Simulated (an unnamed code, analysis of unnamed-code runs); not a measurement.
## Li3VO4 (Pmn2_1): the host for defect calculations

Aim: the runs on the perfect crystal Li3VO4 (Pmn2_1) that a defect calculation needs first.

Calculated with the unnamed code; plane-wave PAW DFT, LDA; relaxation of the host's cell and atoms, in the first sound run; inputs show where later runs differ.

This is a report of a sequence of runs, with most program output left out.

### 1. The starting structure

The structure is orthorhombic, space group Pmn2_1 (No. 31). Conventional cell: a = 6.281 Å, b = 5.415 Å, c = 4.915 Å, α = 90.00°, β = 90.00°, γ = 90.00°. Nearest to Li lie 4 O at 1.94 to 1.97 Å. Nearest to Li lie 4 O at 1.96 to 1.98 Å. Nearest to V lie 4 O at 1.72 to 1.73 Å. Nearest to O lie 1 V at 1.73 Å and 3 Li at 1.95 to 1.97 Å. Nearest to O lie 1 V at 1.72 Å and 3 Li at 1.94 to 1.96 Å. Nearest to O lie 1 V at 1.72 Å and 3 Li at 1.95 to 1.98 Å. Farther neighbours and most contacts between anions are not listed.

### 2. Host cell relaxation

Cell and atoms are relaxed together, until forces and stress fall under their thresholds.

cell/input.yaml

```yaml
crystal:
  lattice:
    - [6.2807193, 0.0, 0.0]
    - [0.0, 5.4150442, 0.0]
    - [0.0, 0.0, 4.9145493]
  atoms:
    - { symbol: Li, position: [0.24705874, 0.66752214, 0.00990772] }
    - { symbol: Li, position: [0.25294126, 0.33247786, 0.50990772] }
    - { symbol: Li, position: [0.74705874, 0.33247786, 0.50990772] }
    - { symbol: Li, position: [0.75294126, 0.66752214, 0.00990772] }
    - { symbol: Li, position: [0.5, 0.16595634, 0.01162805] }
    - { symbol: Li, position: [0.0, 0.83404366, 0.51162805] }
    - { symbol: V, position: [0.0, 0.16940659, 0.00100965] }
    - { symbol: V, position: [0.5, 0.83059341, 0.50100965] }
    - { symbol: O, position: [0.22611911, 0.32017693, 0.11110106] }
    - { symbol: O, position: [0.0, 0.17236774, 0.6513642] }
    - { symbol: O, position: [0.77388089, 0.32017693, 0.11110106] }
    - { symbol: O, position: [0.27388089, 0.67982307, 0.61110106] }
    - { symbol: O, position: [0.72611911, 0.67982307, 0.61110106] }
    - { symbol: O, position: [0.5, 0.13306736, 0.60977654] }
    - { symbol: O, position: [0.0, 0.86693264, 0.10977654] }
    - { symbol: O, position: [0.5, 0.82763226, 0.1513642] }
basis:
  ecutwfc: 420
  xc_grid: 2
hamiltonian:
  xc: lda
kpoints:
  mp_grid: { grid: [5, 5, 6] }
scf:
  occupations: { method: fixed }
  max_iter: 100
relax:
  f_tol: 0.005
  max_steps: 60
  cell: {}
output:
  forces: true
  stress: true
checkpoint:
  write: "../cell.run"
  compress: false
  write_wavefunctions: false
  write_every: 100000
```

Started as:

```bash
$ dft run input.yaml --threads 12 --pin off --max-ram 56524MiB --backend cuda --events-out ev --progress --plain --runs-dir out
```

Run time: 6.4 s. Hardware: 1 × NVIDIA GB200 with 12 threads of Arm Neoverse V2, shared host; peak memory 1.2 GiB.

Relaxation path:

```
step  energy less that of the first step (eV)  largest force component (eV/Å)  pressure (GPa)  volume (Å³)
   1                                   0.0000                          0.5693           -5.52       167.15
   5                                  -0.1602                          0.0016            0.00       159.40
   8                                  -0.1301                          0.0044           -0.04       158.75
```

The log counts 2 steps on a newly chosen plane-wave basis, not all of them marked here; energy and pressure can jump at such steps.

```
conventional cell, symmetrised  before  after  change
                         a (Å)   6.281  6.188  -1.5 %
                         b (Å)   5.415  5.328  -1.6 %
                         c (Å)   4.915  4.815  -2.0 %
              volume (Å³/atom)   10.45   9.92  -5.0 %
```

The atoms that moved most (Å, as changes of fractional coordinates times the final cell):

```
atom      dx      dy      dz  length
 Li6   0.000  -0.018  -0.002   0.018
 Li5   0.000   0.018  -0.002   0.018
 O10   0.000  -0.006  -0.013   0.014
 O16   0.000   0.006  -0.013   0.014
 O14   0.000   0.012   0.001   0.012
 O15   0.000  -0.012   0.001   0.012
 O12  -0.006  -0.003   0.001   0.007
  O9   0.006   0.003   0.001   0.007
```

This step gave:

* pressure: -0.03931 GPa

The relaxation ends with a largest force component of 0.0044 eV/Å and a pressure of -0.04 GPa.

### 3. Dielectric tensors of the host

The response to a uniform electric field gives the electronic dielectric tensor.

This step: plane-wave PAW DFPT, PBEsol; dielectric tensors, Born charges and zone-centre modes of the host (unnamed code).

eps/input.yaml

```yaml
crystal:
  lattice:
    - [6.1884975682, 0.0, 0.0]
    - [0.0, 5.3281037854, 0.0]
    - [0.0, 0.0, 4.8145771048]
  atoms:
    - { symbol: Li, position: [0.2474249587, 0.6671770505, 0.0108649584] }
    - { symbol: Li, position: [0.2525750413, 0.3328229495, 0.5108649584] }
    - { symbol: Li, position: [0.7474249587, 0.3328229495, 0.5108649584] }
    - { symbol: Li, position: [0.7525750413, 0.6671770505, 0.0108649584] }
    - { symbol: Li, position: [0.5, 0.1693582874, 0.0112902956] }
    - { symbol: Li, position: [0.0, 0.8306417126, 0.5112902956] }
    - { symbol: V, position: [0.0, 0.168932656, 0.0014975186] }
    - { symbol: V, position: [0.5, 0.831067344, 0.5014975186] }
    - { symbol: O, position: [0.2270664547, 0.3207498953, 0.1112662307] }
    - { symbol: O, position: [0.0, 0.1712201907, 0.6487196309] }
    - { symbol: O, position: [0.7729335453, 0.3207498953, 0.1112662307] }
    - { symbol: O, position: [0.2729335453, 0.6792501047, 0.6112662307] }
    - { symbol: O, position: [0.7270664547, 0.6792501047, 0.6112662307] }
    - { symbol: O, position: [0.5, 0.1352886477, 0.6100261764] }
    - { symbol: O, position: [0.0, 0.8647113523, 0.1100261764] }
    - { symbol: O, position: [0.5, 0.8287798093, 0.1487196309] }
basis:
  ecutwfc: 420
hamiltonian:
  xc: pbesol
kpoints:
  mp_grid: { grid: [4, 5, 5] }
scf:
  occupations: { method: fixed }
  max_iter: 100
phonons:
  method: dfpt
  dielectric: true
  rigid_motions: translations
```

Run time: 11 s. Hardware: 1 × NVIDIA GB200 with 12 threads; peak memory 4 GiB; 53 s of CPU time.

Electronic dielectric tensor:

```
3.32 0.00 0.00
0.00 3.19 0.00
0.00 0.00 3.41
```

Static dielectric tensor:

```
6.21 0.00 0.00
0.00 5.90 0.00
0.00 0.00 7.18
```

The principal values of the electronic dielectric tensor are 3.19, 3.32 and 3.41. The principal values of the static dielectric tensor are 5.90, 6.21 and 7.18.

### 4. Primitive cell on a dense mesh

A dense mesh gives the host's converged energy, against which the supercell's sampling is tested.

This step: plane-wave PAW DFT, LDA; single point of the host's primitive cell on a dense mesh (unnamed code).

dense/input.yaml, as its differences from eps/input.yaml of step 3:

```diff
@@ -24,12 +24,9 @@
   ecutwfc: 420
+  xc_grid: 2
 hamiltonian:
-  xc: pbesol
+  xc: lda
 kpoints:
-  mp_grid: { grid: [4, 5, 5] }
+  mp_grid: { grid: [5, 5, 6] }
 scf:
-  occupations: { method: fixed }
-  max_iter: 100
-phonons:
-  method: dfpt
-  dielectric: true
-  rigid_motions: translations
+  occupations: { method: fermi_dirac, width: 0.01 }
+  max_iter: 80
```

Wall time 1.6 s (1 × NVIDIA GB200 with 12 threads); peak memory 1.1 GiB.

### 5. Self-consistent run

This step: plane-wave PAW DFT, LDA; single point of the defect-free supercell, a test of its k-points (unnamed code).

System of this step: Li3VO4 (Pmn2_1). The cell holds 256 atoms: 96 Li, 32 V and 128 O. Its edges and angles: a = 14.362 Å, b = 15.682 Å, c = 16.332 Å, α = 53.3°, β = 61.0°, γ = 65.7°.

pristine.sampling/input.yaml

```yaml
crystal:
  lattice:
    - [0.0, 10.6562075708, 9.6291542096]
    - [12.3769951364, 0.0, 9.6291542096]
    - [12.3769951364, 10.6562075708, 0.0]
  atoms:
    - { symbol: Li, position: [0.1076542626, 0.3977782166, 0.2259342627] }
    - { symbol: Li, position: [0.3576542626, 0.1477782166, 0.4759342627] }
    - { symbol: Li, position: [0.1477782166, 0.1076542626, 0.018633258] }
    - { symbol: Li, position: [0.3977782166, 0.3576542626, 0.268633258] }
    - { symbol: Li, position: [0.0240657373, 0.231366742, 0.1423457374] }
    - { symbol: Li, position: [0.2740657373, 0.481366742, 0.3923457374] }
    - { symbol: Li, position: [0.231366742, 0.2740657373, 0.1022217834] }
    - { symbol: Li, position: [0.481366742, 0.0240657373, 0.3522217834] }
    - { symbol: Li, position: [0.1701621458, 0.335483002, 0.414516998] }
    - { symbol: Li, position: [0.4201621458, 0.0854830021, 0.164516998] }
    - { symbol: Li, position: [0.0854830021, 0.1701621458, 0.3298378542] }
    - { symbol: Li, position: [0.335483002, 0.4201621458, 0.0798378543] }
    - { symbol: V, position: [0.0426075436, 0.4581412156, 0.0418587844] }
    - { symbol: V, position: [0.2926075436, 0.2081412156, 0.2918587844] }
    - { symbol: V, position: [0.2081412156, 0.0426075436, 0.2073924564] }
    - { symbol: V, position: [0.4581412156, 0.2926075436, 0.4573924564] }
    - { symbol: O, position: [0.0512374178, 0.0043956976, 0.1091375298] }
    - { symbol: O, position: [0.3012374178, 0.2543956976, 0.3591375298] }
    - { symbol: O, position: [0.2049849554, 0.11937486, 0.38062514] }
    - { symbol: O, position: [0.4549849554, 0.36937486, 0.13062514] }
    - { symbol: O, position: [0.1647706452, 0.3908624702, 0.4956043024] }
    - { symbol: O, position: [0.4147706452, 0.1408624702, 0.2456043024] }
    - { symbol: O, position: [0.0043956976, 0.3012374178, 0.3352293548] }
    - { symbol: O, position: [0.2543956976, 0.0512374178, 0.0852293548] }
    - { symbol: O, position: [0.1408624702, 0.1647706452, 0.1987625822] }
    - { symbol: O, position: [0.3908624702, 0.4147706452, 0.4487625822] }
    - { symbol: O, position: [0.061328706, 0.2436843822, 0.0063156178] }
    - { symbol: O, position: [0.311328706, 0.4936843822, 0.2563156178] }
    - { symbol: O, position: [0.2436843822, 0.311328706, 0.188671294] }
    - { symbol: O, position: [0.4936843822, 0.061328706, 0.438671294] }
[... 220 atom lines left out ...]
    - { symbol: O, position: [0.561328706, 0.7436843822, 0.5063156178] }
    - { symbol: O, position: [0.8113287061, 0.9936843822, 0.7563156178] }
    - { symbol: O, position: [0.7436843822, 0.8113287061, 0.688671294] }
    - { symbol: O, position: [0.9936843822, 0.561328706, 0.938671294] }
    - { symbol: O, position: [0.61937486, 0.9549849554, 0.7950150446] }
    - { symbol: O, position: [0.86937486, 0.7049849554, 0.5450150446] }
basis:
  ecutwfc: 420
  xc_grid: 2
hamiltonian:
  xc: lda
kpoints:
  mp_grid: { grid: [1, 1, 1] }
scf:
  occupations: { method: fermi_dirac, width: 0.01 }
  max_iter: 80
```

Elapsed: 2.2 s, on 1 × NVIDIA GB200 with 12 threads; peak memory 1.5 GiB.

This step gave:

```
energy over dense mesh : 1.11e-4 eV/atom
```

### 6. Defect free supercell relaxed from its symmetric sites

This cell, the one that will hold the defects, is built from the relaxed host. Its coarser k-points can move the atoms a little, so it is relaxed from the symmetric sites, as the reference for the test of stability.

This step: plane-wave PAW DFT, LDA; relaxation of the defect-free supercell from its symmetric sites (unnamed code).

pristine.symmetric/input.yaml, as its differences from pristine.sampling/input.yaml of step 5:

```diff
@@ -53 +53,12 @@
   max_iter: 80
+output:
+  forces: true
+relax:
+  f_tol: 0.01
+  max_steps: 60
+  escape_saddle: false
+checkpoint:
+  write: "../pristine.symmetric.run"
+  compress: false
+  write_wavefunctions: false
+  write_every: 100000
```

It took 2.9 s on 1 × NVIDIA GB200 with 12 threads; peak memory 1.7 GiB; 7.2 s of CPU time.

Hardly anything moved in the relaxation; the energy changed by under 0.2 meV an atom.

### 7. Defect free supercell relaxed from displaced atoms

This step: plane-wave PAW DFT, LDA; relaxation of the defect-free supercell from random displacements, a test of the host's stability (unnamed code).

pristine.rattled/input.yaml, as its differences from pristine.symmetric/input.yaml of step 6:

```diff
@@ -57,6 +57,6 @@
   f_tol: 0.01
-  max_steps: 60
-  escape_saddle: false
+  max_steps: 120
+  random_displacement: { amplitude: 0.08, seed: 57 }
 checkpoint:
-  write: "../pristine.symmetric.run"
+  write: "../pristine.rattled.run"
   compress: false
```

Wall time 9.6 s (1 × NVIDIA GB200 with 12 threads); peak memory 1.6 GiB; 22 s of CPU time.

Relaxation path:

```
step  energy less that of the first step (eV)  largest force component (eV/Å)
   1                                   0.0000                          7.2709
   3                                 -15.3007                          0.0916
   5                                 -15.3239                          0.0096
```

The relaxation ends 60 meV an atom lower than the displaced start, with a largest force component of 0.0096 eV/Å.

### 8. Summary of results

```json
{
 "primitive cell vectors, lengths": "6.188, 5.328, 4.815 Å",
 "electronic dielectric constant": "(3.32, 3.19, 3.41) along x, y and z",
 "static dielectric constant": "(6.21, 5.90, 7.18) along x, y and z",
 "gap on the k-mesh of the response run (PBEsol)": "4.17 eV",
 "supercell relaxed in its symmetry less the displaced and relaxed one": "0.000 eV",
 "energy an atom at the zone centre alone less that on the dense mesh": "0.000 eV"
}
```

**Reading.** Step 7: The energy fell by 15.324 eV from the randomly displaced start; the atoms end within 0.005 Å of the sites as typed, once the mean shift is taken out. The displaced cell ends within 0.01 eV of the symmetric one relaxed in its symmetry, so no lower structure shows in this supercell. The k-mesh can miss the band edges, so this gap is an upper bound at this level. All at zero temperature.

[Logs are printed without paths, hosts, clocks, repeated set-up lines and the standing remarks that a program may print on its own settings, such as how far it seeks lower states.]

[Hosts, paths, dates, database ids (printed as entryN), source tags and the programs' standing remarks are cut or masked in the printed files.]

[Runs of the host that timed out are not shown.]

[For some hosts the program warned that the k-mesh of the response run may be too coarse for force constants and the static dielectric constant; such warnings are not always shown.]
